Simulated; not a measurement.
## HfS2 (P-3m1): modes against uniaxial strain along c

Wanted: the shifts of the zone-centre modes of HfS2 (P-3m1) with strain.

Calculated with an electronic-structure code; DFT PBE+D3(BJ), scalar-relativistic, plane waves, PAW; PAW set soft_1.

This is a report of a sequence of runs, with most program output left out.

### 1. Set-up

The structure is trigonal, space group P-3m1 (No. 164). Conventional cell: a = 3.640 Å, b = 3.640 Å, c = 6.056 Å, α = 90.00°, β = 90.00°, γ = 120.00°. Nearest to S lie 3 Hf at 2.54 Å. Hf has 6 S at 2.54 Å nearest. Farther neighbours and most contacts between anions are not listed.

### 2. Bringing the structure to rest

Harmonic phonons are second derivatives at a point where the forces vanish, and they are wanted at zero stress, so atoms and cell are relaxed first.

Contents of input.yaml:

```yaml
crystal:
  lattice:
    - [3.63966418, 0.0, 0.0]
    - [-1.81983209, 3.1520416411, 0.0]
    - [0.0, 0.0, 6.05556247]
  atoms:
    - { symbol: S, position: [0.66666667, 0.33333333, 0.76395205] }
    - { symbol: S, position: [0.33333333, 0.66666667, 0.23604795] }
    - { symbol: Hf, position: [0.0, 0.0, 0.0] }
kpoints:
  mp_grid: { grid: [9, 9, 6] }
hamiltonian:
  xc: pbe
  dispersion: d3bj
  pseudopotentials: { kind: paw, paw: { folder: soft_1 } }
scf:
  occupations: { method: gaussian, width: 0.02 }
output:
  forces: true
  stress: true
  eigenvalues: true
relax:
  adjacent_minimum: "off"
  f_tol: 0.005
  max_steps: 80
  cell: { stress_tol: 0.05 }
```

Run with:

```bash
> dft run input.yaml --threads 4 --pin off --max-ram 10240MiB --backend cpu --events-out ev --progress --plain --runs-dir out
```

Wall time 12 s (4 threads of Arm Neoverse V2, shared host); peak memory 0.43 GiB; 44 s of CPU time.

Relaxation path:

```csv
step,energy less that of the first step (eV),largest force component (eV/Å),pressure (GPa),volume (Å³)
1,0.0000,0.2308,-0.51,69.47
2,0.0080,0.4973,-0.52,63.67
3,-0.0209,0.0385,-0.48,67.25
4,-0.0287,0.0230,-0.04,65.15
5,-0.0290,0.0045,-0.08,65.08
6,-0.0290,0.0236,0.16,64.93
7,-0.0291,0.0005,-0.01,65.01
8*,-0.0283,0.0010,-0.02,65.01
```

Relaxation steps marked * repeat the geometry before them on a plane-wave basis chosen anew for their cell, so energy and pressure can jump there. Relaxation steps 2, 6 were tried and not accepted.

The run keeps the 12 symmetry operations that it works with, so distortions that break them were not tested.

```csv
"conventional cell, symmetrised",before,after,change
a (Å),3.640,3.606,-0.9 %
b (Å),3.640,3.606,-0.9 %
c (Å),6.056,5.771,-4.7 %
volume (Å³/atom),23.16,21.67,-6.4 %
```

The atoms that moved most (Å, as changes of fractional coordinates times the final cell):

| atom | dx | dy | dz | length |
| --- | --- | --- | --- | --- |
| S2 | 0.000 | 0.000 | 0.094 | 0.094 |
| S1 | 0.000 | 0.000 | -0.094 | 0.094 |

Final coordinates:

```xyz
3
Lattice="3.6065 0.0000 0.0000 -1.8032 3.1233 0.0000 0.0000 0.0000 5.7712" Properties=species:S:1:pos:R:3 pbc="T T T"
S     1.8032    1.0411    4.3150
S     0.0000    2.0822    1.4562
Hf    0.0000    0.0000    0.0000
```

This step gave:

```yaml
pressure: -0.01778 GPa
gap_on_the_k_mesh: 0.8865 eV
volume_per_atom: 21.67 Å³
```

In this step the volume went from 23.16 to 21.67 Å³/atom.

### 3. Tight relaxation

A first tight relaxation and response on 9×9×6 k points, not shown, drew a warning on the mesh, so the tight relaxation is repeated on 12×12×8 points.

input.yaml, the sections that differ from step 2:

```yaml
crystal:
  lattice:
    - [3.6060426094, 0.0, 0.0]
    - [-1.8030213047, 3.1229245068, 0.0]
    - [0.0, 0.0, 5.7679269938]
  atoms:
    - { symbol: S, position: [0.6666666667, 0.3333333333, 0.747524235] }
    - { symbol: S, position: [0.3333333333, 0.6666666667, 0.252475765] }
    - { symbol: Hf, position: [0.0, 0.0, 0.0] }
kpoints:
  mp_grid: { grid: [12, 12, 8] }
scf:
  occupations: { method: fixed }
relax:
  adjacent_minimum: "off"
  f_tol: 0.001
  max_steps: 60
  cell: { stress_tol: 0.01 }
# hamiltonian, output: as in step 2
```

Elapsed: 10 s, on 4 threads; peak memory 0.47 GiB; 39 s of CPU time.

Little changed from the start: no atom moved by 0.005 Å and no cell edge by 0.1 %.

This step gave:

```
pressure          : 2.10e-4 GPa
gap on the k-mesh : 0.8493 eV
volume per atom   : 21.65 Å³
```

The largest force component left is 0.064 meV/Å and the pressure is 0.000 GPa, within the tolerances set. The cell now holds 21.65 Å³/atom.

### 4. Zone-centre response at rest

The modes at rest are the reference of the series, and the response to a field gives the dielectric tensor and the Born charges.

input.yaml, the sections that differ from step 3:

```yaml
crystal:
  lattice:
    - [3.6056768434, 0.0, 0.0]
    - [-1.8028384217, 3.1226077443, 0.0]
    - [0.0, 0.0, 5.7681146342]
  atoms:
    - { symbol: S, position: [0.6666666667, 0.3333333333, 0.747481066] }
    - { symbol: S, position: [0.3333333333, 0.6666666667, 0.252518934] }
    - { symbol: Hf, position: [0.0, 0.0, 0.0] }
output:
  eigenvalues: true
phonons:
  method: dfpt
  dielectric: true
  rigid_motions: translations
# kpoints, hamiltonian, scf: as in step 3
# relax: removed
```

The job ended after 2.1 min (4 threads; peak memory 2 GiB; 8.2 min of CPU time).

Numbers from this step:

| Property | Result |
| --- | --- |
| sum-rule residual before enforcement | 1.05e-4 eV/Å² |
| miss of the charge sum rule | 0.003234 e |
| estimated error of the dielectric tensor | 0.04096 |
| estimated error of the Born charges | 0.04792 e |
| point group | -3m |
| highest optical mode at the zone centre (no LO-TO term) | 331.0 cm⁻¹ |
| lowest optical zone-centre mode | 151.2 cm⁻¹ |
| mean high-frequency dielectric constant | 9.044 |
| largest Born charge (third of the trace) | 5.129 e |
| mean static dielectric constant | 30.28 |
| top of the zone-centre spectrum with the field | 331.0 cm⁻¹ |

Without the LO-TO term. Patterns of degenerate modes are one choice out of their space. The modes at Γ (shares of kinetic energy by element, %):

```
mode  frequency (cm⁻¹)  symmetry  S %  Hf %
   1               0.0  acoustic   26    74
   2               0.0  acoustic   26    74
   3               0.0  acoustic   26    74
   4             151.2        Eu   74    26
   5             151.2        Eu   74    26
   6             257.2        Eg  100     0
   7             257.2        Eg  100     0
   8             304.5       A2u   74    26
   9             331.0       A1g  100     0
```

Displacements in mode 4 (151.2 cm⁻¹), the largest set to 1:
```
S1   0.00  1.00  0.00
S2   0.00  1.00  0.00
Hf3  0.00 -0.36  0.00
```

Displacements in mode 9 (331.0 cm⁻¹), the largest set to 1:
```
S1   0.00  0.00  1.00
S2   0.00  0.00 -1.00
Hf3  0.00  0.00  0.00
```

Optical modes at the zone centre, without and with the macroscopic field of the longitudinal modes; each column is sorted by frequency, so a row need not hold one and the same mode. Modes with and without the field, by row:

| rank among optical modes | no field (cm⁻¹) | q along (1, 0, 0) (cm⁻¹) | q along (0, 0, 1) (cm⁻¹) |
| --- | --- | --- | --- |
| 1 | 151.2 | 151.2 | 151.2 |
| 2 | 151.2 | 257.2 | 151.2 |
| 3 | 257.2 | 257.2 | 257.2 |
| 4 | 257.2 | 300.6 | 257.2 |
| 5 | 304.5 | 304.5 | 322.1 |
| 6 | 331 | 331 | 331 |

Born charge (rows field, columns displacement) (e), principal values of the symmetric part by kind of site:

| atom | atoms with these values | low | middle | high | mean |
| --- | --- | --- | --- | --- | --- |
| S1 | 2 | -3.35 | -3.35 | -1.00 | -2.56 |
| Hf3 | 1 | 1.99 | 6.70 | 6.70 | 5.13 |

In full for S1:

```
-3.35  0.00  0.00
 0.00 -3.35  0.00
 0.00  0.00 -1.00
```

High-frequency dielectric tensor:

```
10.67  0.00  0.00
 0.00 10.67  0.00
 0.00  0.00  5.80
```

Static dielectric tensor (ions relaxed, fixed cell):

```
42.17  0.00  0.00
 0.00 42.17  0.00
 0.00  0.00  6.49
```

Transverse modes. Lines of the infrared spectrum (strongest = 100):

| position (cm⁻¹) | label | relative intensity |
| --- | --- | --- |
| 151 | Eu | 100 |
| 257 | Eg | 0.0 |
| 304 | A2u | 4.4 |
| 331 | A1g | 0.0 |

Before it was imposed, the acoustic sum rule was missed by 1.1e-4 eV/Å² and the charge sum rule by 0.0032 e. Small misses are needed for a sound result but don't prove that mesh and cutoff are converged. The lowest optical mode is real, 151 cm⁻¹.

### 5. A member of the series: uniaxial strain of +4 % along c

The cell takes a uniaxial strain of +4 % along c. The strained length and the angles are held, while the rest of the cell and the atoms relax.

input.yaml, the sections that differ from step 4:

```yaml
crystal:
  lattice:
    - [3.6020655026, 0.0, 0.0]
    - [-1.8010327513, 3.1194802314, 0.0]
    - [0.0, 0.0, 5.9988392195]
  atoms:
    - { symbol: S, position: [0.6666666667, 0.3333333333, 0.7537497605] }
    - { symbol: S, position: [0.3333333333, 0.6666666667, 0.2462502395] }
    - { symbol: Hf, position: [0.0, 0.0, 0.0] }
scf:
  occupations: { method: gaussian, width: 0.02 }
output:
  forces: true
  stress: true
  eigenvalues: true
relax:
  adjacent_minimum: "off"
  f_tol: 0.001
  max_steps: 60
  cell: { stress_tol: 0.01, fix: [c, angles] }
# kpoints, hamiltonian: as in step 4
# phonons: removed
```

The job ended after 32 s (4 threads; peak memory 0.68 GiB).

Step by step:

| step | energy less that of the first step (eV) | largest force component (eV/Å) | pressure (GPa) | volume (Å³) |
| --- | --- | --- | --- | --- |
| 1 | 0.0000 | 0.1631 | -1.18 | 67.41 |
| 2 | 0.0024 | 0.2182 | 0.28 | 67.79 |
| 3 | -0.0021 | 0.0006 | -0.42 | 67.40 |
| 4 | -0.0021 | 0.0000 | -0.41 | 67.38 |
| 5* | -0.0021 | 0.0000 | -0.41 | 67.38 |

Relaxation steps marked * repeat the geometry before them on a plane-wave basis chosen anew for their cell, so energy and pressure can jump there. Relaxation step 2 was tried and not accepted.

| conventional cell, symmetrised | before | after | change |
| --- | --- | --- | --- |
| a (Å) | 3.602 | 3.601 | -0.0 % |
| b (Å) | 3.602 | 3.601 | -0.0 % |
| c (Å) | 5.999 | 5.999 | -0.0 % |
| volume (Å³/atom) | 22.47 | 22.46 | -0.0 % |

The atoms that moved most (Å, as changes of fractional coordinates times the final cell):

```csv
atom,dx,dy,dz,length
S1,0.000,0.000,0.013,0.013
S2,0.000,0.000,-0.013,0.013
```

Final coordinates:

```xyz
3
Lattice="3.6014 0.0000 0.0000 -1.8007 3.1189 0.0000 0.0000 0.0000 5.9988" Properties=species:S:1:pos:R:3 pbc="T T T"
S     1.8007    1.0396    4.5344
S     0.0000    2.0793    1.4644
Hf    0.0000    0.0000    0.0000
```

This step gave:

```
pressure          : -0.4066 GPa
gap on the k-mesh : 1.009 eV
volume per atom   : 22.46 Å³
```

The largest force component left is 0.034 meV/Å.

### 6. Modes of this member: uniaxial strain of +4 % along c

The zone-centre modes follow for uniaxial strain of +4 % along c, with the response to a field.

input.yaml, the sections that differ from step 5:

```yaml
crystal:
  lattice:
    - [3.6014193746, 0.0, 0.0]
    - [-1.8007096873, 3.1189206681, 0.0]
    - [0.0, 0.0, 5.9988392195]
  atoms:
    - { symbol: S, position: [0.6666666675, 0.3333333325, 0.7558798685] }
    - { symbol: S, position: [0.3333333325, 0.6666666675, 0.2441201315] }
    - { symbol: Hf, position: [0.0, 0.0, 0.0] }
scf:
  occupations: { method: fixed }
output:
  eigenvalues: true
phonons:
  method: dfpt
  dielectric: true
  rigid_motions: translations
# kpoints, hamiltonian: as in step 5
# relax: removed
```

Wall time 2.2 min (4 threads); peak memory 2 GiB; 8.6 min of CPU time.

This step gave:

```yaml
sum_rule_residual_before_enforcement: 1.63e-4 eV/Å²
miss_of_the_charge_sum_rule: 0.003775 e
estimated_error_of_the_dielectric_tensor: 0.03911
estimated_error_of_the_born_charges: 0.04967 e
highest_optical_mode_at_the_zone_centre_no_lo_to_term: 326.5 cm⁻¹
lowest_optical_zone_centre_mode: 147.7 cm⁻¹
mean_high_frequency_dielectric_constant: 8.562
largest_born_charge_third_of_the_trace: 5.084 e
mean_static_dielectric_constant: 30.08
top_of_the_zone_centre_spectrum_with_the_field: 326.5 cm⁻¹
```

Without the LO-TO term. Patterns of degenerate modes are one choice out of their space. The modes at Γ (shares of kinetic energy by element, %):

```csv
mode,frequency (cm⁻¹),symmetry,S %,Hf %
1,0.0,acoustic,26,74
2,0.0,acoustic,26,74
3,0.0,acoustic,26,74
4,147.7,Eu,74,26
5,147.7,Eu,74,26
6,253.9,Eg,100,0
7,253.9,Eg,100,0
8,306.3,A2u,74,26
9,326.5,A1g,100,0
```

Transverse modes. Infrared lines, with heights relative to the strongest:

```
position (cm⁻¹)  label  relative intensity
            148     Eu                 100
            254     Eg                 0.0
            306    A2u                 3.7
            326    A1g                 0.0
```

Without the LO-TO term the lowest optical mode is real, 148 cm⁻¹, and the highest lies at 326.5 cm⁻¹.

### 7. Relaxation of a member: uniaxial strain of -4 % along c

The cell takes a uniaxial strain of -4 % along c. The strained length and the angles are held, while the rest of the cell and the atoms relax.

input.yaml, the sections that differ from step 6:

```yaml
crystal:
  lattice:
    - [3.6126109461, 0.0, 0.0]
    - [-1.806305473, 3.1286128533, 0.0]
    - [0.0, 0.0, 5.537390049]
  atoms:
    - { symbol: S, position: [0.6666666672, 0.3333333328, 0.7415755551] }
    - { symbol: S, position: [0.3333333328, 0.6666666672, 0.2584244449] }
    - { symbol: Hf, position: [0.0, 0.0, 0.0] }
scf:
  occupations: { method: gaussian, width: 0.02 }
output:
  forces: true
  stress: true
  eigenvalues: true
relax:
  adjacent_minimum: "off"
  f_tol: 0.001
  max_steps: 60
  cell: { stress_tol: 0.01, fix: [c, angles] }
# kpoints, hamiltonian: as in step 6
# phonons: removed
```

Run time: 28 s. Hardware: 4 threads; peak memory 0.65 GiB; 1.8 min of CPU time.

Relaxation path:

```csv
step,energy less that of the first step (eV),largest force component (eV/Å),pressure (GPa),volume (Å³)
1,0.0000,0.1566,1.60,62.59
2,0.0015,0.2025,0.15,62.44
3,-0.0019,0.0000,0.77,62.70
4,-0.0019,0.0000,0.76,62.71
5*,-0.0019,0.0000,0.76,62.71
```

Relaxation steps marked * repeat the geometry before them on a plane-wave basis chosen anew for their cell, so energy and pressure can jump there. Relaxation step 2 was tried and not accepted.

```
conventional cell, symmetrised  before  after  change
                         a (Å)   3.613  3.616  +0.1 %
                         b (Å)   3.613  3.616  +0.1 %
                         c (Å)   5.537  5.537  +0.0 %
              volume (Å³/atom)   20.86  20.90  +0.2 %
```

The atoms that moved most (Å, as changes of fractional coordinates times the final cell):

```
atom     dx     dy      dz  length
  S2  0.000  0.000   0.010   0.010
  S1  0.000  0.000  -0.010   0.010
```

Final coordinates:

```
S Hf
1.0
     3.61619    0.00000    0.00000
    -1.80809    3.13171    0.00000
     0.00000    0.00000    5.53739
S Hf
2 1
Direct
  0.66667 0.33333 0.73976
  0.33333 0.66667 0.26024
  0.00000 0.00000 0.00000
```

Numbers from this step:

- pressure: 0.7610 GPa
- gap on the k-mesh: 0.6435 eV
- volume per atom: 20.90 Å³

The largest force component left is 0.027 meV/Å.

[end of part 1 of 2]

[Logs are printed without paths, hosts, clocks, repeated set-up lines and the standing remarks that a program may print on its own settings, such as how far it seeks lower states.]

[Hosts, paths, dates, database ids (printed as entryN), source tags and the programs' standing remarks are cut or masked in the printed files.]
